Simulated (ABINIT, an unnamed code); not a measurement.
## A GW run on CsNbN2 (Fd-3m) in ABINIT, with inputs changed

A base run on CsNbN2 (Fd-3m), then changed inputs.

Main program and level: ABINIT 10.8.3; PBEsol and many-body steps on it, plane waves.

This is a report of a sequence of runs, with most program output left out.

## (1) Starting point

Symmetry: Fd-3m, No. 227, cubic system. The conventional cell has a = 8.962 Å, b = 8.962 Å, c = 8.962 Å, α = 90.00°, β = 90.00°, γ = 90.00°. Nearest to Cs lie 12 N at 3.72 Å and 4 Cs at 3.88 Å and 4 Nb at 3.88 Å. Nearest to Nb lie 4 N at 1.94 Å. Nearest to N lie 2 Nb at 1.94 Å and 6 Cs at 3.72 Å. Farther neighbours and most contacts between anions are not listed.

The cell and positions are those that the Materials Project relaxed with its own functionals (PBE, PBE+U or r2SCAN), kept fixed. Spin-orbit coupling is left out unless a step names it.

## (2) Screening, 2×2×2 mesh, 225 bands, screening to 141.5 eV

This step: ABINIT 10.8.3; RPA screening on PBEsol, plane waves, norm-conserving pseudopotentials.

The RPA dielectric matrix is built and inverted for each q.

The input, run.abi:

```
acell 3*1.0 Angstrom
rprim 
  -0.000000000000 4.481159291200 4.481159291200
  4.481159291200 -0.000000000000 4.481159291200
  4.481159291200 4.481159291200 -0.000000000000
ntypat 3
znucl 55 41 7
natom 8
typat 1 1 2 2 3 3 3 3
xred 
  0.250000000000 0.250000000000 0.250000000000
  0.000000000000 0.000000000000 -0.000000000000
  0.750000000000 0.750000000000 0.750000000000
  0.500000000000 0.500000000000 0.500000000000
  0.625000000000 0.625000000000 0.625000000000
  0.125000000000 0.625000000000 0.625000000000
  0.625000000000 0.125000000000 0.625000000000
  0.625000000000 0.625000000000 0.125000000000
pp_dirpath "pseudos"
pseudos "Cs.upf, Nb.upf, N.upf"
ecut 37
ngkpt 2 2 2
nshiftk 1
shiftk 0 0 0
kptopt 1
chksymbreak 0
istwfk *1
occopt 1
irdwfk 1
optdriver 3
nband 225
ecuteps 5.2
inclvkb 2
awtr 1
symchi 1
indata_prefix "in"
outdata_prefix "out"
tmpdata_prefix "tmp"
```

On the command line:

```bash
OMP_NUM_THREADS=1 mpirun -n 4 abinit run.abi > log
```

It took 3.4 min on 4 MPI ranks of Intel Xeon Platinum 8259CL at 2.50GHz (Skylake/Cascade Lake), shared host; peak memory 3.2 GiB; 14 min of CPU time.

Numbers from this step:

```
ε∞ with local fields, on this mesh, along the program's q direction : 13.51
the same without local fields                                       : 14.74
plasma frequency                                                    : 22.14 eV
plane waves in the screening matrix                                 : 701
```

Local fields lower ε∞ by 8 %. On a Γ-centred mesh this coarse the value itself is usually too large, while a short band sum pulls it down.

## (3) Base

The self-energy is evaluated for the states that the input lists, and the levels follow from it, in one-shot runs by the linearised quasiparticle equation.

This step: G0W0 on PBEsol, plane waves, norm-conserving pseudopotentials.

Changes to run.abi since step 2:

```diff
@@ -29,8 +29,17 @@
 irdwfk 1
-optdriver 3
+optdriver 4
 nband 225
+gwcalctyp 0
+ecutsigx 37
+symsigma 1
+nkptgw 2
+kptgw 
+  0.5000000000 0.0000000000 0.0000000000
+  0.0000000000 0.0000000000 0.0000000000
+bdgw 
+  30 34
+  30 34
 ecuteps 5.2
-inclvkb 2
-awtr 1
-symchi 1
+irdscr 1
+ppmodel 1
 indata_prefix "in"
```

It took 97 s on 4 MPI ranks; peak memory 2.5 GiB.

This step gave:

```yaml
g0w0_gap_on_the_points_computed: 2.415 eV
starting_gap_on_the_mesh: 1.589 eV
k_of_the_valence_top: 0.5, 0, 0
k_of_the_conduction_bottom: 0, 0, 0
z_at_the_valence_top: 0.752
z_at_the_conduction_bottom: 0.789
least_direct_g0w0_gap_on_the_computed_points: 2.432 eV
```

The gap on the mesh goes from 1.59 eV to 2.42 eV, a correction of +0.83 eV.

## (4) No symmetry in the self-energy

Changes to run.abi since step 3:

```diff
@@ -33,3 +33,3 @@
 ecutsigx 37
-symsigma 1
+symsigma 0
 nkptgw 2
```

Wall time 4 min (4 MPI ranks); peak memory 2.5 GiB.

Numbers from this step:

```yaml
g0w0_gap_on_the_points_computed: 2.415 eV
starting_gap_on_the_mesh: 1.589 eV
k_of_the_valence_top: 0.5, 0, 0
k_of_the_conduction_bottom: 0, 0, 0
z_at_the_valence_top: 0.752
z_at_the_conduction_bottom: 0.789
least_direct_g0w0_gap_on_the_computed_points: 2.432 eV
```

Against G0W0 in ABINIT (2×2×2 mesh, 225 bands, screening to 141.5 eV, Godby-Needs plasmon pole), the gap moves by +0.000 eV.

## (5) Screening cutoff above the file's

Changes to run.abi since step 4:

```diff
@@ -33,3 +33,3 @@
 ecutsigx 37
-symsigma 0
+symsigma 1
 nkptgw 2
@@ -41,3 +41,3 @@
   30 34
-ecuteps 5.2
+ecuteps 20.8
 irdscr 1
```

The job ended after 1.9 min (4 MPI ranks; peak memory 2.5 GiB; 7.8 min of CPU time).

The run ended normally, though the input holds a fault or crude settings.

The fault put into this input: screening cutoff above the file's. It printed a gap of 2.42 eV, the value of the sound run: the program fell back on what its files hold, so an unchanged gap is no proof of convergence.

## (6) Side by side

Times are wall times on 4 MPI ranks of Intel Xeon Platinum 8259CL at 2.50GHz (Skylake/Cascade Lake), shared host, good to a factor of about two. A run's time includes the screening step that it read.

| run | mesh | bands | screening cutoff (eV) | DFT gap (eV) | gap on the mesh (eV) | direct (eV) | ε∞ used | time |
| --- | --- | --- | --- | --- | --- | --- | --- | --- |
| base | 2×2×2 | 225 | 141.5 | 1.589 | 2.415 | 2.432 | 13.51 | 5 min |
| no symmetry in the self-energy | 2×2×2 | 225 | 141.5 | 1.589 | 2.415 | 2.432 | 13.51 | 7.4 min |

## (7) Outcome

* base: 2.415 eV
* no symmetry in the self-energy: 2.415 eV
* known limits: not at the basis limit; no spin-orbit coupling; coarse k mesh

In words: No symmetry in the self-energy: no change against base (keys changed: symsigma). Bands and cutoff are finite, so the gap is not at the basis limit. The miss can reach some tenths of an eV and take either sign; the mesh is an error of its own. In the G0W0 runs levels were corrected at 2 k points alone, so a gap called «on the mesh» is the least over those, and an edge elsewhere would be missed. The 2×2×2 mesh is coarse for this cell, which bears on the long-range parts of exchange and screening. The many-body steps are scalar-relativistic: spin-orbit coupling is not in them.

[Paths, hosts, dates, memory and timing lines, banners, echoed tables and standing remarks are left out of the program output.]

[Logs are printed without paths, hosts, clocks, repeated set-up lines and the standing remarks that a program may print on its own settings, such as how far it seeks lower states.]

[Runs of the session that timed out or met a known fault of the program may be left out.]

[Hosts, paths, dates, database ids (printed as entryN), source tags and the programs' standing remarks are cut or masked in the printed files.]

[G0W0 gaps are taken among the corrected bands and points alone; a level outside them can change the order at an edge.]

[Where the unnamed code stands beside ABINIT at settings called matched, ABINIT's density can come from a denser mesh and the files from another edition; pairs whose starting gaps differed by over 0.03 eV were left out, so agreement reads better than it is.]
